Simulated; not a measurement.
**Collinear magnetic orders of K2MnF4**

Wanted: the moments of K2MnF4 and the energy of each order that was tried.

Program: an electronic-structure code. Level of theory: PBEsol with U = 4 eV on Mn d; plane-wave spin-polarised DFT, collinear, default PAW files, self-consistent single point. Results are calculated unless marked as measured.

Report form: the programs' logs are mostly left out.

**1. Starting point**

Symmetry: I4/mmm, No. 139, tetragonal system. The conventional cell has a = 4.155 Å, b = 4.155 Å, c = 13.205 Å, α = 90.00°, β = 90.00°, γ = 90.00°. Nearest to K lie 9 F at 2.57 to 2.94 Å. Nearest to Mn lie 6 F at 2.08 to 2.11 Å. Nearest to F lie 1 Mn at 2.11 Å and 5 K at 2.57 to 2.94 Å. Nearest to F lie 2 Mn at 2.08 Å and 4 K at 2.83 Å. Farther neighbours and most contacts between anions are not listed.

**2. Run 1 (ferro +)**

A self-consistent run from these starting moments shows which magnetic state they lead to.

All moments start parallel, the simplest order.

input.yaml

```yaml
crystal:
  lattice:
    - [-2.0772624907, 2.0772624907, 6.6026141414]
    - [2.0772624907, -2.0772624907, 6.6026141414]
    - [2.0772624907, 2.0772624907, -6.6026141414]
  atoms:
    - { symbol: K, position: [0.35459956, 0.35459956, 0.0] }
    - { symbol: K, position: [0.64540044, 0.64540044, 0.0] }
    - { symbol: Mn, position: [0.0, 0.0, 0.0], spin: 4.5 }
    - { symbol: F, position: [0.15976346, 0.15976346, 0.0] }
    - { symbol: F, position: [0.84023654, 0.84023654, 0.0] }
    - { symbol: F, position: [0.5, 0.0, 0.5] }
    - { symbol: F, position: [0.0, 0.5, 0.5] }
magnetization:
  spin_polarized: true
kpoints:
  mp_grid: { grid: [10, 10, 10] }
hamiltonian:
  xc: pbesol
  hubbard:
    sites: [{ species: Mn, l: d, u_eff: 4.0 }]
    projectors: ortho-atomic
scf:
  occupations: { method: fermi_dirac, width: 0.02 }
checkpoint:
  write: ground.run
  compress: false
  write_wavefunctions: false
  write_every: 100000
```

Started as:

```sh
$ dft run input.yaml --threads 8 --pin off --max-ram 15360MiB --backend cpu --events-out ev --progress --plain --runs-dir out
```

It took 14 s on 8 threads of Arm Neoverse V2, shared host; peak memory 1.1 GiB.

Site moment by atom:

```tsv
atom	site moment (μB)
K1	0.00
K2	0.00
Mn3	4.18
F4	0.03
F5	0.03
F6	0.05
F7	0.05
```

The run ends ferromagnetic, with moments up to 4.18 μB.

**3. Start 2: antiferro q=(0,0,1/2) +−**

Wavevectors q are in fractions of the reciprocal vectors of the first cell as typed.

Opposed moments come next; the k mesh has the same density, so that energies compare.

To compare like with like, the orbital state of the lowest run so far is carried over.

This order needs a doubled cell of 14 atoms.

input.yaml

```yaml
crystal:
  lattice:
    - [-2.0772624907, 2.0772624907, 6.6026141414]
    - [2.0772624907, -2.0772624907, 6.6026141414]
    - [4.1545249814, 4.1545249814, -13.2052282828]
  atoms:
    - { symbol: K, position: [0.35459956, 0.35459956, 0.0] }
    - { symbol: K, position: [0.35459956, 0.35459956, 0.5] }
    - { symbol: K, position: [0.64540044, 0.64540044, 0.0] }
    - { symbol: K, position: [0.64540044, 0.64540044, 0.5] }
    - { symbol: Mn, position: [0.0, 0.0, 0.0], spin: 4.5 }
    - { symbol: Mn, position: [0.0, 0.0, 0.5], spin: -4.5 }
    - { symbol: F, position: [0.15976346, 0.15976346, 0.0] }
    - { symbol: F, position: [0.15976346, 0.15976346, 0.5] }
    - { symbol: F, position: [0.84023654, 0.84023654, 0.0] }
    - { symbol: F, position: [0.84023654, 0.84023654, 0.5] }
    - { symbol: F, position: [0.5, 0.0, 0.25] }
    - { symbol: F, position: [0.5, 0.0, 0.75] }
    - { symbol: F, position: [0.0, 0.5, 0.25] }
    - { symbol: F, position: [0.0, 0.5, 0.75] }
magnetization:
  spin_polarized: true
kpoints:
  mp_grid: { grid: [10, 10, 5] }
hamiltonian:
  xc: pbesol
  hubbard:
    occupation_matrices:
      a2_more:
        matrix:
          - [0.9961, 0.0, 0.0, 0.0, 0.0]
          - [0.0, 0.998, 0.0, 0.0, 0.0]
          - [0.0, 0.0, 0.998, 0.0, 0.0]
          - [0.0, 0.0, 0.0, 0.9952, 0.0]
          - [0.0, 0.0, 0.0, 0.0, 0.998]
      a2_less:
        matrix:
          - [0.0866, 0.0, 0.0, 0.0, 0.0]
          - [0.0, 0.0297, 0.0, 0.0, 0.0]
          - [0.0, 0.0, 0.0297, 0.0, 0.0]
          - [0.0, 0.0, 0.0, 0.0809, 0.0]
          - [0.0, 0.0, 0.0, 0.0, 0.0285]
    sites:
      - { site: 4, l: d, u_eff: 4.0, starting_ns: [{ spin: up, occupation_matrix: a2_more }, { spin: down, occupation_matrix: a2_less }] }
      - { site: 5, l: d, u_eff: 4.0, starting_ns: [{ spin: up, occupation_matrix: a2_less }, { spin: down, occupation_matrix: a2_more }] }
    projectors: ortho-atomic
scf:
  occupations: { method: fermi_dirac, width: 0.02 }
  lower_state_search: "off"
checkpoint:
  write: ground.run
  compress: false
  write_wavefunctions: false
  write_every: 100000
```

The job ended after 23 s (8 threads; peak memory 2.8 GiB).

Site moment by atom:

```tsv
atom	site moment (μB)
K1	0.00
K2	0.00
K3	0.00
K4	0.00
Mn5	4.16
Mn6	-4.16
F7	0.03
F8	-0.03
F9	0.03
F10	-0.03
F11	0.00
F12	0.00
F13	0.00
F14	0.00
```

The run ends antiferromagnetic, with moments up to 4.16 μB, 3.19 meV an atom below the first run in free energy.

**4. Order 3, typed as antiferro q=(0,1/2,0) +−**

The density is converged from the given moments; the state reached depends on that start.

To compare like with like, the orbital state of the lowest run so far is carried over.

The cell is doubled to 14 atoms to hold this order.

This run holds the same structure in another cell (b 7.227 → 14.453 Å, c 14.453 → 7.227 Å).

input.yaml

```yaml
crystal:
  lattice:
    - [-2.0772624907, 2.0772624907, 6.6026141414]
    - [4.1545249814, -4.1545249814, 13.2052282828]
    - [2.0772624907, 2.0772624907, -6.6026141414]
  atoms:
    - { symbol: K, position: [0.35459956, 0.17729978, 0.0] }
    - { symbol: K, position: [0.35459956, 0.67729978, 0.0] }
    - { symbol: K, position: [0.64540044, 0.32270022, 0.0] }
    - { symbol: K, position: [0.64540044, 0.82270022, 0.0] }
    - { symbol: Mn, position: [0.0, 0.0, 0.0], spin: 4.5 }
    - { symbol: Mn, position: [0.0, 0.5, 0.0], spin: -4.5 }
    - { symbol: F, position: [0.15976346, 0.07988173, 0.0] }
    - { symbol: F, position: [0.15976346, 0.57988173, 0.0] }
    - { symbol: F, position: [0.84023654, 0.42011827, 0.0] }
    - { symbol: F, position: [0.84023654, 0.92011827, 0.0] }
    - { symbol: F, position: [0.5, 0.0, 0.5] }
    - { symbol: F, position: [0.5, 0.5, 0.5] }
    - { symbol: F, position: [0.0, 0.25, 0.5] }
    - { symbol: F, position: [0.0, 0.75, 0.5] }
magnetization:
  spin_polarized: true
kpoints:
  mp_grid: { grid: [10, 5, 10] }
hamiltonian:
  xc: pbesol
  hubbard:
    occupation_matrices:
      a2_more:
        matrix:
          - [0.9958, 0.0, 0.0, 0.0, 0.0]
          - [0.0, 0.998, 0.0, 0.0, 0.0]
          - [0.0, 0.0, 0.998, 0.0, 0.0]
          - [0.0, 0.0, 0.0, 0.9941, 0.0]
          - [0.0, 0.0, 0.0, 0.0, 0.998]
      a2_less:
        matrix:
          - [0.0889, 0.0, 0.0, 0.0, 0.0]
          - [0.0, 0.0301, 0.0, 0.0, 0.0]
          - [0.0, 0.0, 0.0301, 0.0, 0.0]
          - [0.0, 0.0, 0.0, 0.0882, 0.0]
          - [0.0, 0.0, 0.0, 0.0, 0.0295]
    sites:
      - { site: 4, l: d, u_eff: 4.0, starting_ns: [{ spin: up, occupation_matrix: a2_more }, { spin: down, occupation_matrix: a2_less }] }
      - { site: 5, l: d, u_eff: 4.0, starting_ns: [{ spin: up, occupation_matrix: a2_less }, { spin: down, occupation_matrix: a2_more }] }
    projectors: ortho-atomic
scf:
  occupations: { method: fermi_dirac, width: 0.02 }
  lower_state_search: "off"
checkpoint:
  write: ground.run
  compress: false
  write_wavefunctions: false
  write_every: 100000
```

The job ended after 31 s (8 threads; peak memory 3.7 GiB; 4 min of CPU time).

Site moment by atom:

```tsv
atom	site moment (μB)
K1	0.00
K2	0.00
K3	0.00
K4	0.00
Mn5	4.17
Mn6	-4.17
F7	0.03
F8	-0.03
F9	-0.03
F10	0.03
F11	0.05
F12	-0.05
F13	0.00
F14	0.00
```

The run ends antiferromagnetic, with moments up to 4.17 μB, 1.66 meV an atom below the first run in free energy.

**5. Run 4 (ferro +)**

The same order again, its shells started from the orbital state of the lowest run.

input.yaml

```yaml
crystal:
  lattice:
    - [-2.0772624907, 2.0772624907, 6.6026141414]
    - [2.0772624907, -2.0772624907, 6.6026141414]
    - [2.0772624907, 2.0772624907, -6.6026141414]
  atoms:
    - { symbol: K, position: [0.35459956, 0.35459956, 0.0] }
    - { symbol: K, position: [0.64540044, 0.64540044, 0.0] }
    - { symbol: Mn, position: [0.0, 0.0, 0.0], spin: 4.5 }
    - { symbol: F, position: [0.15976346, 0.15976346, 0.0] }
    - { symbol: F, position: [0.84023654, 0.84023654, 0.0] }
    - { symbol: F, position: [0.5, 0.0, 0.5] }
    - { symbol: F, position: [0.0, 0.5, 0.5] }
magnetization:
  spin_polarized: true
kpoints:
  mp_grid: { grid: [10, 10, 10] }
hamiltonian:
  xc: pbesol
  hubbard:
    occupation_matrices:
      a2_more:
        matrix:
          - [0.9958, 0.0, 0.0, 0.0, 0.0]
          - [0.0, 0.998, 0.0, 0.0, 0.0]
          - [0.0, 0.0, 0.998, 0.0, 0.0]
          - [0.0, 0.0, 0.0, 0.9941, 0.0]
          - [0.0, 0.0, 0.0, 0.0, 0.998]
      a2_less:
        matrix:
          - [0.0889, 0.0, 0.0, 0.0, 0.0]
          - [0.0, 0.0301, 0.0, 0.0, 0.0]
          - [0.0, 0.0, 0.0301, 0.0, 0.0]
          - [0.0, 0.0, 0.0, 0.0882, 0.0]
          - [0.0, 0.0, 0.0, 0.0, 0.0295]
    sites:
      - { site: 2, l: d, u_eff: 4.0, starting_ns: [{ spin: up, occupation_matrix: a2_more }, { spin: down, occupation_matrix: a2_less }] }
    projectors: ortho-atomic
scf:
  occupations: { method: fermi_dirac, width: 0.02 }
  lower_state_search: "off"
checkpoint:
  write: ground.run
  compress: false
  write_wavefunctions: false
  write_every: 100000
```

The job ended after 14 s (8 threads; peak memory 1.1 GiB).

The run ends ferromagnetic, with moments up to 4.18 μB.

It ends on the same state as the earlier run of this order.

**6. The states side by side**

Lowest of the starts tried; no proof of the ground state. Ranking, by row:

```tsv
typed order	final state	order kept	energy over the lowest (meV an atom)	energy (meV a magnetic atom)	largest moment (μB)	net moment (μB a cell)	atoms
antiferro q=(0,0,1/2) +-	antiferromagnetic	yes	0	0	4.164	0	14
antiferro q=(0,1/2,0) +-	antiferromagnetic	yes	1.531	10.71	4.171	0	14
ferro +	ferromagnetic	yes	3.186	22.3	4.18	5	7
```

**7. Do the couplings give these energies?**

Couplings from a run on the lowest state (constrained moments), for some of the shells:

```tsv
pair	distance (Å)	mean J (meV)	range within the shell (meV)
Mn–Mn	4.15	-2.96	0
Mn–Mn	5.88	-0.0257	0
Mn–Mn	7.23	9.6e-4	0
Mn–Mn	8.31	0.0120	0
Mn–Mn	9.29	1.9e-4	0
Mn–Mn	9.31	-4.5e-5	0
```

With E = −Σ J e·e over ordered pairs, summed pair by pair out to 11.01 Å, the orders cost (meV a magnetic atom):

```tsv
typed order	self-consistent	from the couplings
antiferro q=(0,0,1/2) +-	0.0	0.0
antiferro q=(0,1/2,0) +-	10.7	11.6
ferro +	22.3	23.7
```

**8. Summary of results**

```
lowest state found                : antiferromagnetic (typed antiferro q=(0,0,1/2) +−)
largest site moment in that state : 4.16 μB
net moment a cell in that state   : 0 μB
next state                        : antiferromagnetic, 10.7 meV a magnetic atom higher
```

What this shows: Of the runs that finished, the antiferromagnetic state from the start «antiferro q=(0,0,1/2) +−» lies lowest, with moments up to 4.16 μB, 11 meV a magnetic atom below the next, another antiferromagnetic state. The moments on Mn change by no more than 1 % between the orders, so they keep their size. The couplings rank the orders as the self-consistent runs do; the largest miss is 1.37 meV, on an order at 22.3 meV.

**Limits.** Only the starts of this study were tried; further patterns, canted and longer-period orders are not in the ranking. The cell is a computed entry of a database, at its computed volume; whether it is the phase that this substance takes at low temperature was not checked, so the results belong to this structure alone. The program's own search for lower states was off in the run that this rests on.

[Logs and program files are shortened in this print: banners, set-up blocks, solver, clock and traceback lines can be left out without a mark of their own.]

[Logs are printed without paths, hosts, clocks, repeated set-up lines and the standing remarks that a program may print on its own settings, such as how far it seeks lower states.]

[Hosts, paths, dates, database ids (printed as entryN), source tags and the programs' standing remarks are cut or masked in the printed files.]

[Where a cell is said to come from a database of computed structures, the database is the Materials Project.]
